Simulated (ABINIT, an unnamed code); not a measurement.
# Li2HN (R3m): G0W0 on several meshes in ABINIT, part 2 of 2

Wanted: mesh dependence of G0W0 for Li2HN (R3m).

ABINIT 10.8.3.22 (patched build); PBEsol and many-body steps on it, plane waves. Known limits of the many-body steps: not at the basis limit; coarse k mesh.

So far. Step 4 (4×4×4): The gap on the mesh goes from 2.41 eV to 3.94 eV, a correction of +1.53 eV. Step 5 (Empty states on the mesh, 6×6×6 mesh, 41 bands): On this mesh the gap is 2.408 eV.

## 6. Screening, 6×6×6 mesh, 37 bands, screening to 114.3 eV

This step: RPA screening on PBEsol, plane waves, norm-conserving pseudopotentials.

Contents of run.abi:

```
acell 3*1.0 Angstrom
rprim 
  1.801550854310 1.040125870694 3.032341226900
  -1.801550854310 1.040125870694 3.032341226900
  0.000000000000 -2.080251741389 3.032341226900
ntypat 3
znucl 3 1 7
natom 4
typat 1 1 2 3
xred 
  0.282210000000 0.282210000000 0.282210000000
  0.747246000000 0.747246000000 0.747246000000
  0.088517000000 0.088517000000 0.088517000000
  0.975026000000 0.975026000000 0.975026000000
pp_dirpath "pseudos"
pseudos "Li.upf, H.upf, N.upf"
ecut 36
ngkpt 6 6 6
nshiftk 1
shiftk 0 0 0
kptopt 1
chksymbreak 0
istwfk *1
occopt 1
irdwfk 1
optdriver 3
nband 37
ecuteps 4.2
inclvkb 2
awtr 1
symchi 1
indata_prefix "in"
outdata_prefix "out"
tmpdata_prefix "tmp"
```

Started as:

```console
> abinit run.abi > log
```

Numbers of over 12 decimals in the logs are rounded to 6 here.

The log of the run:

```text
.Version 10.8.3.22 of ABINIT. v10.8.2 released Aug 2026.

 Symmetries : space group R3 m (#160); Bravais hR (rhombohedral)
[... echo of the input left out ...]
== DATASET  1 ==================================================================
-   mpi_nproc: 1, omp_nthreads: -1 (-1 if OMP is not activated)

--- !DatasetInfo
iteration_state: {dtset: 1, }
dimensions: {natom: 4, nkpt: 32, mband: 37, nsppol: 1, nspinor: 1, nspden: 1, mpw: 2391, }
cutoff_energies: {ecut:  36.0, pawecutdg:  -1.0, }
electrons: {nelect:   1.20000000E+01, charge:   0.00000000E+00, occopt:   1.00000000E+00, tsmear:   1.00000000E-02, }

 SCREENING: Calculation of the susceptibility and dielectric matrices

 Based on a program developped by R.W. Godby, V. Olevano, G. Onida, and L. Reining.
 Incorporated in ABINIT by V. Olevano, G.-M. Rignanese, and M. Torrent.
.Using double precision arithmetic ; gwpc =  8

[... cell and pseudopotentials left out ...]
--------------------------------------------------------------------------------

 ==== K-mesh for the wavefunctions ====
 Number of points in the irreducible wedge :    32
[... list of points left out ...]
 Together with  6 symmetry operations and time-reversal symmetry
 yields   216 points in the full Brillouin Zone.

 ==== Q-mesh for the screening function ====
 Number of points in the irreducible wedge :    32
[... list of points left out ...]
 Together with  6 symmetry operations and time-reversal symmetry
 yields   216 points in the full Brillouin Zone.

 setmesh: FFT mesh size selected  =    25x   25x   25
          total number of points  =        15625

 vcoul_init : cutoff-mode = AUXILIARY_FUNCTION
 q-points for optical limit:   1
     1)      0.000010    0.000020    0.000030

- screening: taking advantage of time-reversal symmetry
- Maximum band index for partially occupied states nbvw = 6
- Remaining bands to be divided among processors   nbcw = 31
- Number of bands treated by each node ~31

 Number of electrons calculated from density =   12.0000; Expected =   12.0000
 average of density, n =  0.052158
 r_s =    1.6603
 omega_plasma =   22.0301 [eV]

 calculating chi0 at frequencies [eV] :
  1    0.000000E+00    0.000000E+00
  2    0.000000E+00    2.203013E+01

--------------------------------------------------------------------------------
  q-point number  1        q = ( 0.000000, 0.000000, 0.000000) [r.l.u.]
--------------------------------------------------------------------------------
[... chi0 elements left out ...]
 For q-point:  0.000010 0.000020 0.000030
  dielectric constant =   3.4883
  dielectric constant without local fields =   3.9956

  Average fulfillment of the sum rule on Im[epsilon] for q-point    1 :     50.95  [%]
[... wings left out ...]
  q-point number  2        q = ( 0.166667, 0.000000, 0.000000) [r.l.u.]
--------------------------------------------------------------------------------
[... chi0 elements left out ...]
  Average fulfillment of the sum rule on Im[epsilon] for q-point    2 :     72.39  [%]

 [... 30 further q-points ...]
```

Numbers from this step:

| Property | Result |
| --- | --- |
| ε∞ with local fields, on this mesh, along the program's q direction | 3.488 |
| the same without local fields | 3.996 |
| plasma frequency | 22.03 eV |
| plane waves in the screening matrix | 101 |

## 7. 6×6×6

This step: G0W0 on PBEsol, plane waves, norm-conserving pseudopotentials.

run.abi: that of step 6 with these lines changed.

```diff
@@ -25,8 +25,15 @@
 irdwfk 1
-optdriver 3
+optdriver 4
 nband 37
+gwcalctyp 0
+ecutsigx 36
+symsigma 1
+nkptgw 1
+kptgw 
+  0.0000000000 0.0000000000 0.0000000000
+bdgw 
+  5 8
 ecuteps 4.2
-inclvkb 2
-awtr 1
-symchi 1
+irdscr 1
+ppmodel 1
 indata_prefix "in"
```

Started as:

```console
> abinit run.abi > log
```

The log of the run:

```text
.Version 10.8.3.22 of ABINIT. v10.8.2 released Aug 2026.

 Symmetries : space group R3 m (#160); Bravais hR (rhombohedral)
[... echo of the input left out ...]
== DATASET  1 ==================================================================
-   mpi_nproc: 1, omp_nthreads: -1 (-1 if OMP is not activated)

--- !DatasetInfo
iteration_state: {dtset: 1, }
dimensions: {natom: 4, nkpt: 32, mband: 37, nsppol: 1, nspinor: 1, nspden: 1, mpw: 2391, }
cutoff_energies: {ecut:  36.0, pawecutdg:  -1.0, }
electrons: {nelect:   1.20000000E+01, charge:   0.00000000E+00, occopt:   1.00000000E+00, tsmear:   1.00000000E-02, }

 SIGMA: Calculation of the GW corrections

 Based on a program developped by R.W. Godby, V. Olevano, G. Onida, and L. Reining.
 Incorporated in ABINIT by V. Olevano, G.-M. Rignanese, and M. Torrent.
.Using double precision arithmetic ; gwpc =  8

[... cell and pseudopotentials left out ...]
--------------------------------------------------------------------------------

 ==== K-mesh for the wavefunctions ====
 Number of points in the irreducible wedge :    32
[... list of points left out ...]
 Together with  6 symmetry operations and time-reversal symmetry
 yields   216 points in the full Brillouin Zone.

 ==== Q-mesh for screening function ====
 Number of points in the irreducible wedge :    32
[... list of points left out ...]
 Together with  6 symmetry operations and time-reversal symmetry
 yields   216 points in the full Brillouin Zone.

 vcoul_init : cutoff-mode = AUXILIARY_FUNCTION
 q-points for optical limit:   1
     1)      0.000010    0.000020    0.000030
 setmesh: FFT mesh size selected  =    40x   40x   40
          total number of points  =        64000

 Number of electrons calculated from density =   12.0000; Expected =   12.0000
[...]
number of k-points in IBZ                          32
 number of q-points in IBZ                          32
 number of symmetry operations                       6
 number of k-points in BZ                          216
 number of q-points in BZ                          216
 number of frequencies for dSigma/dE                 9
 frequency step for dSigma/dE [eV]                0.25
 number of omega for Sigma on real axis              0
 max omega for Sigma on real axis  [eV]           0.00
 zcut for avoiding poles [eV]                     0.10

 EPSILON^-1 parameters (SCR file):
 dimension of the eps^-1 matrix on file            101
 dimension of the eps^-1 matrix used               101
 number of plane-waves for wavefunctions          2373
 number of bands                                    37
 number of q-points in IBZ                          32
 number of frequencies                               2
 number of real frequencies                          1
 number of imag frequencies                          1

 matrix elements of self-energy operator (all in [eV])

 Perturbative Calculation

--- !SelfEnergy_ee
iteration_state: {dtset: 1, }
kpoint     : [   0.000,    0.000,    0.000, ]
spin       : 1
KS_gap     :    2.408
QP_gap     :    3.942
Delta_QP_KS:    1.534
data: !SigmaeeData |
     Band     E0 <VxcDFT>   SigX SigC(E0)      Z dSigC/dE  Sig(E)    E-E0       E
        5   1.344 -15.939 -19.996   3.286   0.771  -0.297 -16.534  -0.594   0.750
        6   1.344 -15.939 -19.996   3.286   0.771  -0.297 -16.534  -0.594   0.750
        7   3.753 -10.257  -5.922  -3.188   0.820  -0.220  -9.317   0.939   4.692
        8   8.129  -9.334  -4.106  -3.693   0.825  -0.212  -8.068   1.266   9.395

== END DATASET(S) ==============================================================
================================================================================

 -outvars: echo values of variables after computation  --------
           etotal      0.0000000000E+00
            nband          37
             nkpt          32
          spgroup         160
 [... the other variables as echoed above ...]

 Calculation completed.
```

This step gave:

| Item | Value |
| --- | --- |
| G0W0 gap on the points computed | 3.942 eV |
| starting gap on the mesh | 2.408 eV |
| k of the valence top | 0, 0, 0 |
| k of the conduction bottom | 0, 0, 0 |
| Z at the valence top | 0.771 |
| Z at the conduction bottom | 0.82 |
| least direct G0W0 gap on the computed points | 3.942 eV |

Against G0W0 in ABINIT (4×4×4 mesh, 37 bands, screening to 114.3 eV, Godby-Needs plasmon pole), the gap moves by +0.006 eV.

## 8. Side by side

```
  run   mesh  bands  screening cutoff (eV)  DFT gap (eV)  gap on the mesh (eV)  direct (eV)  ε∞ used
4×4×4  4×4×4     37                  114.3         2.408                 3.936        3.936     3.63
6×6×6  6×6×6     37                  114.3         2.408                 3.942        3.942     3.49
```

## 9. Summary of results

| Property | Result |
| --- | --- |
| 4×4×4 | 3.936 eV |
| 6×6×6 | 3.942 eV |
| known limits | not at the basis limit; coarse k mesh |

**Reading.** 6×6×6: +0.006 eV against 4×4×4. Bands and cutoff are finite, so the gap is not at the basis limit. The miss can reach some tenths of an eV and take either sign; the mesh is an error of its own. In the G0W0 runs levels were corrected at 1 k point alone, so a gap called «on the mesh» is the least over those, and an edge elsewhere would be missed. The 4×4×4 mesh is coarse for this cell, which bears on the long-range parts of exchange and screening.

[Paths, hosts, dates, memory and timing lines, banners, echoed tables and standing remarks are left out of the program output.]

[Logs are printed without paths, hosts, clocks, repeated set-up lines and the standing remarks that a program may print on its own settings, such as how far it seeks lower states.]

[Runs of the session that timed out or met a known fault of the program may be left out.]

[Hosts, paths, dates, database ids (printed as entryN), source tags and the programs' standing remarks are cut or masked in the printed files.]

[G0W0 gaps are taken among the corrected bands and points alone; a level outside them can change the order at an edge.]

[Where the unnamed code stands beside ABINIT at settings called matched, ABINIT's density can come from a denser mesh and the files from another edition; pairs whose starting gaps differed by over 0.03 eV were left out, so agreement reads better than it is.]
